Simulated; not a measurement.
**Formation energy and levels of the substitutional impurity F_H in BaH2 (Pnma)**

Aim: at which Fermi levels does F_H in BaH2 (Pnma) change its charge? The model is a cell of 72 host atoms with 1 H taken out and 1 F put in.

Method: place-levels on PBEsol runs: charge-transition levels and formation energies with image-charge correction and potential alignment at the atomic sites.

## 1. Starting point

The cell holds 72 atoms: 24 Ba, 47 H and 1 F. Its edges and angles: a = 13.286 Å, b = 12.337 Å, c = 7.708 Å, α = 90.0°, β = 90.0°, γ = 90.0°. It derives from BaH2 (space group Pnma). Nearest the centre at fractional (0.426, 0.583, 0.572): F23 at 0.00 Å, Ba16 at 2.55 Å, Ba25 at 2.57 Å, Ba13 at 2.57 Å, Ba50 at 2.59 Å, H67 at 3.00 Å, H55 at 3.00 Å, H72 at 3.06 Å.

As a file:

```xyz
72
Lattice="13.2857 0.0000 0.0000 0.0000 12.3370 0.0000 0.0000 0.0000 7.7080" Properties=species:S:1:pos:R:3 pbc="T T T"
Ba    5.0525    1.0281    2.9954
Ba    1.5903    3.0843    4.7126
Ba    1.7311    1.0281    0.8586
Ba    4.9117    3.0843    6.8494
H     3.5007    1.0281    5.2995
H     3.1422    3.0843    2.4085
H     0.1793    1.0281    6.2626
H     6.4636    3.0843    1.4455
H     2.3351    3.0843    7.1547
H     4.3078    1.0281    0.5534
H     5.6565    3.0843    4.4074
H     0.9863    1.0281    3.3007
Ba    5.0525    5.1404    2.9954
Ba    1.5903    7.1966    4.7126
Ba    1.7311    5.1404    0.8586
Ba    4.9117    7.1966    6.8494
H     3.5007    5.1404    5.2995
H     3.1422    7.1966    2.4085
H     0.1793    5.1404    6.2626
H     6.4636    7.1966    1.4455
H     2.3351    7.1966    7.1547
H     4.3078    5.1404    0.5534
F     5.6565    7.1966    4.4074
H     0.9863    5.1404    3.3007
Ba    5.0525    9.2528    2.9954
Ba    1.5903   11.3090    4.7126
Ba    1.7311    9.2528    0.8586
Ba    4.9117   11.3090    6.8494
H     3.5007    9.2528    5.2995
H     3.1422   11.3090    2.4085
H     0.1793    9.2528    6.2626
H     6.4636   11.3090    1.4455
H     2.3351   11.3090    7.1547
H     4.3078    9.2528    0.5534
H     5.6565   11.3090    4.4074
H     0.9863    9.2528    3.3007
Ba   11.6954    1.0281    2.9954
Ba    8.2332    3.0843    4.7126
Ba    8.3739    1.0281    0.8586
Ba   11.5546    3.0843    6.8494
H    10.1435    1.0281    5.2995
H     9.7850    3.0843    2.4085
H     6.8221    1.0281    6.2626
H    13.1064    3.0843    1.4455
H     8.9779    3.0843    7.1547
H    10.9506    1.0281    0.5534
H    12.2993    3.0843    4.4074
H     7.6292    1.0281    3.3007
Ba   11.6954    5.1404    2.9954
Ba    8.2332    7.1966    4.7126
Ba    8.3739    5.1404    0.8586
Ba   11.5546    7.1966    6.8494
H    10.1435    5.1404    5.2995
H     9.7850    7.1966    2.4085
H     6.8221    5.1404    6.2626
H    13.1064    7.1966    1.4455
H     8.9779    7.1966    7.1547
H    10.9506    5.1404    0.5534
H    12.2993    7.1966    4.4074
H     7.6292    5.1404    3.3007
Ba   11.6954    9.2528    2.9954
Ba    8.2332   11.3090    4.7126
Ba    8.3739    9.2528    0.8586
Ba   11.5546   11.3090    6.8494
H    10.1435    9.2528    5.2995
H     9.7850   11.3090    2.4085
H     6.8221    9.2528    6.2626
H    13.1064   11.3090    1.4455
H     8.9779   11.3090    7.1547
H    10.9506    9.2528    0.5534
H    12.2993   11.3090    4.4074
H     7.6292    9.2528    3.3007
```

Known beforehand: the electronic dielectric constant, (4.57, 4.49, 4.71), and the static one, (10.33, 10.22, 11.39), computed on the host (DFPT, PBEsol).

The cell's shortest repeat is 7.7 Å.

## 2. Charge states

A transition level is the Fermi level at which two charge states cost the same, so each charge needs its own total energy, at its own relaxed structure.

The atoms start from small random displacements, which break the site symmetry. Forces are taken at one point at (¼, ¼, ¼). The cell holds 1 electron more than the neutral one, with a uniform background that keeps it neutral on the whole. The electron count is odd, so at least one spin is unpaired; this run locks the moment at 1 μB.

One state's input; the others differ in charge, spin, start and seed, and in occupations where the table says so.

qm1_M1.relax/input.yaml reads:

```yaml
crystal:
  lattice:
    - [6.64284373, 0.0, 0.0]
    - [0.0, 4.11234833, 0.0]
    - [0.0, 0.0, 7.70803566]
  atoms:
    - { symbol: Ba, position: [0.76059689, 0.25, 0.38860792] }
    - { symbol: Ba, position: [0.23940311, 0.75, 0.61139208] }
    - { symbol: Ba, position: [0.26059689, 0.25, 0.11139208] }
    - { symbol: Ba, position: [0.73940311, 0.75, 0.88860792] }
    - { symbol: H, position: [0.52698411, 0.25, 0.68752838] }
    - { symbol: H, position: [0.47301589, 0.75, 0.31247162] }
    - { symbol: H, position: [0.02698411, 0.25, 0.81247162] }
    - { symbol: H, position: [0.97301589, 0.75, 0.18752838] }
    - { symbol: H, position: [0.35151821, 0.75, 0.92820993] }
    - { symbol: H, position: [0.64848179, 0.25, 0.07179007] }
    - { symbol: H, position: [0.85151821, 0.75, 0.57179007] }
    - { symbol: H, position: [0.14848179, 0.25, 0.42820993] }
  supercell: [2, 3, 1]
  defects: [{ substitution: { at: 22, symbol: F } }]
total_charge: -1
basis:
  ecutwfc: 420
  xc_grid: 2
hamiltonian:
  xc: pbesol
kpoints:
  mp_grid: { grid: [1, 1, 1], shift: [0.25, 0.25, 0.25] }
magnetization:
  spin_polarized: true
  initial_magnetization: 1
  spin_locking: { lock_magnetization: hard }
scf:
  occupations: { method: fixed }
  max_iter: 60
output:
  forces: true
  charged_corrections:
    epsilon: [4.57, 4.49, 4.71]
    static_epsilon: [10.33, 10.22, 11.39]
relax:
  f_tol: 0.02
  max_steps: 80
  random_displacement: { seed: 6421 }
checkpoint:
  write: "../qm1_M1.relax.run"
  compress: false
  write_wavefunctions: true
  write_every: 100000
```

Launch:

```console
$ dft run input.yaml --threads 4 --pin off --max-ram 6594MiB --backend cpu --events-out ev --progress --plain --runs-dir out
```

The run of this state that the levels use, under PBEsol:

qm1_M1.point/input.yaml reads:

```yaml
crystal:
  checkpoint: "../qm1_M1.relax.run"
  host: checkpoint
total_charge: -1
basis:
  ecutwfc: 420
  xc_grid: 2
hamiltonian:
  xc: pbesol
kpoints:
  mp_grid: { grid: [1, 1, 1], shift: [0.25, 0.25, 0.25] }
magnetization:
  spin_polarized: true
  initial_magnetization: 1
  spin_locking: { lock_magnetization: hard }
scf:
  occupations: { method: fixed }
  max_iter: 60
output:
  forces: true
  eigenvalues: true
  charged_corrections:
    epsilon: [4.57, 4.49, 4.71]
    static_epsilon: [10.33, 10.22, 11.39]
    defect_position: [0.427458, 0.583333, 0.57157]
  eigenstates: { localisation: true }
  populations: true
  efg: {}
  band_densities: [{ bands: [v1, v1] }, { bands: [c1, c1] }]
  write_density: true
  write_potential: true
  volumetric_format: npy
checkpoint:
  read: "../qm1_M1.relax.run"
  write: "../qm1_M1.point.run"
  compress: false
  write_wavefunctions: false
  write_every: 100000
```

Relaxations under PBEsol at one point at (¼, ¼, ¼); times on 4 threads of AMD EPYC 7R43, shared host:

| charge | moment (μB) | occupations | outcome | steps | largest displacement against the far atoms (Å) | time |
| --- | --- | --- | --- | --- | --- | --- |
| −1 | 1 | fixed | converged | 6 | 0.05 | 2.1 min |
| 0 | 0 | fixed | converged | 6 | 0.05 | 56 s |
| +1 | 1 | fixed | converged | 6 | 0.12 | 2.3 min |

Single points under PBEsol at one point at (¼, ¼, ¼); times on 4 threads of AMD EPYC 7R43, shared host:

| charge | moment (μB) | occupations | outcome | time |
| --- | --- | --- | --- | --- |
| −1 | 1 | fixed | converged | 29 s |
| 0 | 0 | fixed | converged | 11 s |
| +1 | 1 | fixed | converged | 27 s |

Distances (Å) from F23 to the nearest atoms after relaxation with PBEsol:

| charge | moment (μB) | 1. | 2. | 3. | 4. | 5. | 6. |
| --- | --- | --- | --- | --- | --- | --- | --- |
| −1 | 1 | Ba 2.57 | Ba 2.57 | Ba 2.57 | Ba 2.60 | H 3.03 | H 3.04 |
| 0 | 0 | Ba 2.56 | Ba 2.56 | Ba 2.57 | Ba 2.60 | H 3.05 | H 3.05 |
| +1 | 1 | Ba 2.56 | Ba 2.57 | Ba 2.57 | Ba 2.61 | H 3.06 | H 3.06 |

## 3. Levels against the band edges, PBEsol

A charged cell interacts with its images and the background, and its potential has another zero than the host's. place-levels removes the first by a point-charge model, screened by the static dielectric constant since the ions have relaxed around the charge, and the second by comparing potentials at atoms far from the defect.

The host is a run of the defect-free crystal in the same cutoffs, grids and k-points, so that basis and sampling errors cancel in part in the differences. The host is run in a cell of 12 atoms on a matching mesh. Its band edges are searched through the zone by a band path, so the gap is smaller than, or equal to, that on the mesh. Chemical potentials are energies per atom of H (H2 molecule) and F (F2 molecule), run with the same functional and cutoff.

levels.point.yaml reads:

```yaml
host:
  run: host.point.run
states: [qm1_M1.point.run, q0.point.run, qp1_M1.point.run]
geometry_from:
  qm1_M1.point.run: qm1_M1.relax.run
  q0.point.run: q0.relax.run
  qp1_M1.point.run: qp1_M1.relax.run
  host.point.run: host.relax.run
chemical_potentials:
  H:
    energy: -15.609288
    dataset: "<sha256 of the dataset>"
  F:
    energy: -797.642924
    dataset: <sha256 of the dataset>
```

Launch:

```console
$ dft place-levels levels.point.yaml -- --threads 4 --pin off --max-ram 6594MiB
```

Numbers of over 12 decimals in the logs are rounded to 6 here.

Log:

```text
[... repeated set-up lines and file paths are left out, and long positions are rounded to six places ...]
(+1/0) 0.060 eV beneath the valence edge (-0.238 eV without the band-filling correction), in the valence band
(0/-1) 2.554 eV above the valence edge (+2.851 eV without the band-filling correction), in the conduction band
formation energy of charge +1: -4.922 eV with the Fermi level at the valence edge
formation energy of charge 0: -4.983 eV with the Fermi level at the valence edge
formation energy of charge -1: -2.429 eV with the Fermi level at the valence edge
  edges by pbesol, gap 2.502 eV; the host is sampled to repeats of 14.55 Å
  the defect's cells are sampled to repeats of 14.55 Å, like sampling
  charge +1: -142284.0428 eV with its correction of +0.104 eV, at epsilon [10.33, 10.22, 11.39], aligned at sites: -0.0537 eV, mean over 59 atomic sites at or beyond 3.85 Å from the host's site at [0.4258, 0.5833, 0.5718] by the defect at [0.4275, 0.5833, [...]
  charge 0: +0.000 eV for its dipole among its images, +0.000 omitted
  charge -1: -142270.9247 eV with its correction of +0.061 eV, at epsilon [10.33, 10.22, 11.39], aligned at sites: +0.0961 eV, mean over 59 atomic sites at or beyond 3.85 Å from the host's site at [0.4258, 0.5833, 0.5718] by the defect at [0.4275, 0.5833, [...]
  of states[2] (qp1_M1.point.run): how wide its charge is, is not read beside other atoms or cores, and a band state would take no correction. [...]
  of states[0] (qm1_M1.point.run): how wide its charge is, is not read beside other atoms or cores, and a band state would take no correction. [...]
```

Wall time 0.22 s (4 threads of AMD EPYC 7R43, shared host).

Under PBEsol the gap is 2.50 eV, (+1/0) -0.06 (outside the gap) (with band filling), (0/−1) 2.55 (outside the gap) (with band filling) eV.

Levels between the charges placed, in eV above the valence top:

|  | gap (eV) | (+1/0) | (0/−1) |
| --- | --- | --- | --- |
| PBEsol | 2.50 | -0.06 | 2.55 |

Corrections by state:

| charge | moment (μB) | image terms and alignment (eV) | band filling (eV) | ε used | over the lowest of its charge, as the program ranks them, band filling apart (eV) |
| --- | --- | --- | --- | --- | --- |
| +1 | 1.0 | 0.104 | -0.178 | principal values (10.22, 10.33, 11.39) | 0.000 |
| 0 | 0.0 | 0.000 | - | - | 0.000 |
| −1 | 1.0 | 0.061 | -0.297 | principal values (10.22, 10.33, 11.39) | 0.000 |

From the program's caveats on the states, each cut to its opening words:

- charge +1 (1 μB), −1 (1 μB): how wide its charge is, is not read beside other atoms or cores, and a band state would take no correction
- charge +1 (1 μB): a band-filling correction moves a carrier to the host's band edge, which changes its energy by -0.178 eV
- charge +1 (1 μB): its alignment with the host at atomic sites is doubtful: the mean over the far sites moves by +0.1223 eV from their farther parts to their nearer, more than [...]
- charge +1 (1 μB): its displacements don't fall off away from the defect: farther atoms stand 0.063 Å off the host's places
- charge −1 (1 μB): a band-filling correction moves a carrier to the host's band edge, which changes its energy by -0.297 eV
- charge −1 (1 μB): its alignment with the host at atomic sites is doubtful: the mean over the far sites moves by -0.0807 eV from their farther parts to their nearer, more than [...]
- charge −1 (1 μB): its displacements don't fall off away from the defect: farther atoms stand 0.019 Å off the host's places

The host's formation energy from the elements is -0.557 eV per atom; it sets how far the chemical potentials can move.

Formation energies (eV), Ba-rich (Δμ(Ba) = 0.00 eV, Δμ(H) = -0.84 eV, Δμ(F) = 0.00 eV):

| charge | Fermi level at the valence top | at the conduction bottom |
| --- | --- | --- |
| +1 | -5.76 | -3.26 |
| 0 | -5.82 | -5.82 |
| −1 | -3.26 | -5.77 |

Formation energies (eV), H-rich (Δμ(H) = 0.00 eV, Δμ(Ba) = -1.67 eV, Δμ(F) = 0.00 eV):

| charge | Fermi level at the valence top | at the conduction bottom |
| --- | --- | --- |
| +1 | -4.92 | -2.42 |
| 0 | -4.98 | -4.98 |
| −1 | -2.43 | -4.93 |

## 4. Levels against the band edges, r2SCAN

r2SCAN on the same structure is run to see how far the result rests on the functional, though not on the errors that semilocal functionals share.

qm1_M1.r2scan/input.yaml reads:

```yaml
crystal:
  checkpoint: "../qm1_M1.relax.run"
  host: checkpoint
total_charge: -1
basis:
  ecutwfc: 500
  xc_grid: 2
hamiltonian:
  xc: r2scan
kpoints:
  mp_grid: { grid: [1, 1, 1], shift: [0.25, 0.25, 0.25] }
magnetization:
  spin_polarized: true
  initial_magnetization: 1
  spin_locking: { lock_magnetization: hard }
scf:
  occupations: { method: fermi_dirac, width: 0.01 }
  max_iter: 60
output:
  forces: true
  eigenvalues: true
  charged_corrections:
    epsilon: [4.57, 4.49, 4.71]
    static_epsilon: [10.33, 10.22, 11.39]
    defect_position: [0.427458, 0.583333, 0.57157]
checkpoint:
  write: "../qm1_M1.r2scan.run"
  compress: false
  write_wavefunctions: false
  write_every: 100000
```

The job ended after 86 s (4 threads; peak memory 4.1 GiB; 5.6 min of CPU time).

levels.r2scan.yaml reads:

```yaml
host:
  run: host.r2scan.run
states: [qm1_M1.r2scan.run, q0.r2scan.run, qp1_M1.r2scan.run]
geometry_from:
  qm1_M1.r2scan.run: qm1_M1.relax.run
  q0.r2scan.run: q0.relax.run
  qp1_M1.r2scan.run: qp1_M1.relax.run
  host.r2scan.run: host.relax.run
chemical_potentials:
  H:
    energy: -15.945667
    dataset: "<sha256 of the dataset>"
  F:
    energy: -806.855705
    dataset: <sha256 of the dataset>
```

Launch:

```console
$ dft place-levels levels.r2scan.yaml -- --threads 4 --pin off --max-ram 6594MiB
```

Log:

```text
[...]
formation energy of charge +1: -5.201 eV with the Fermi level at the valence edge
formation energy of charge 0: -5.294 eV with the Fermi level at the valence edge
formation energy of charge -1: -2.099 eV with the Fermi level at the valence edge
  edges by r2scan, gap 3.149 eV; the host is sampled to repeats of 14.55 Å
[... the lines on each state left out ...]
```

The job ended after 0.23 s (4 threads).

Under r2SCAN the gap is 3.15 eV, (+1/0) -0.09 (outside the gap) (with band filling), (0/−1) 3.19 (outside the gap) (with band filling) eV; the stage before (PBEsol) gave a gap of 2.50 eV and levels within 0.64 eV of these.

## 5. Side by side

Levels between neighbouring charges, in eV above each run's own valence top:

|  | gap (eV) | (+1/0) | (0/−1) | CPU time a state at this stage (restarts are quicker than cold starts) |
| --- | --- | --- | --- | --- |
| PBEsol, (¼, ¼, ¼) | 2.50 | -0.06 | 2.55 | 83 s |
| r2SCAN on PBEsol structures, (¼, ¼, ¼) | 3.15 | -0.09 | 3.19 | 4.3 min |

## 6. Outcome

```json
{
 "gap of the host": "2.50 eV (PBEsol)",
 "level (plus 1/0)": "0.06 eV below the valence top (-0.24 eV above the valence top without the band-filling term)",
 "level (0/minus 1)": "2.55 eV above the valence top, past the conduction bottom (2.85 eV above the valence top without the band-filling term)",
 "lowest of the charges placed, just above the valence top (0.02 eV)": "0",
 "lowest of the charges placed, just below the conduction bottom (0.02 eV)": "0",
 "lowest formation energy at mid-gap of the charges run, Ba-rich": "-5.82 eV",
 "lowest formation energy at mid-gap of the charges run, H-rich": "-4.98 eV"
}
```

**Reading.** Of the charges placed (−1, 0 and +1), 0 is the lowest from 0.02 eV above the valence top to 0.02 eV below the conduction bottom, a gap of 2.50 eV. States placed: +1 at 1 μB; 0 at 0 μB; −1 at 1 μB. Other spin states or structures, where not listed, weren't placed. The program finds carriers beyond a band edge of the host and adds a band-filling term at charge −1 (-0.30 eV) and +1 (-0.18 eV); steps to such a charge show no bound level, and a defect level inside a band would be read the same way. F is taken at its element; compounds, which aren't counted here, bound the chemical potentials and would shift these formation energies. The lowest formation energy (Ba-rich and H-rich) is negative across the gap, so the defect would form by itself: these chemical potentials lie beyond what competing compounds allow, or the host is unstable against it. The program doubts the alignment of potentials for at least one state, a sign that the cell is small. What this leaves open: one k-point off the zone centre stands for the whole zone; the images are only 7.7 Å apart; PBEsol makes the gap too small and tends to spread out bound carriers; where a gas molecule sets a chemical potential or the host's formation energy, its binding is uncorrected; spin–orbit coupling, which can matter with heavy atoms, is left out.

[Logs are printed without paths, hosts, clocks, repeated set-up lines and the standing remarks that a program may print on its own settings, such as how far it seeks lower states.]

[Hosts, paths, dates, database ids (printed as entryN), source tags and the programs' standing remarks are cut or masked in the printed files.]

[Where a table of states has a column of steps, it counts the stored structures, which are thinned; the runs took as many ionic steps or more.]

[A defect's name tells the site on which it was built; relaxed atoms can leave that site.]

[For some hosts the program warned that the k-mesh of the response run may be too coarse for force constants and the static dielectric constant; such warnings are not shown here.]
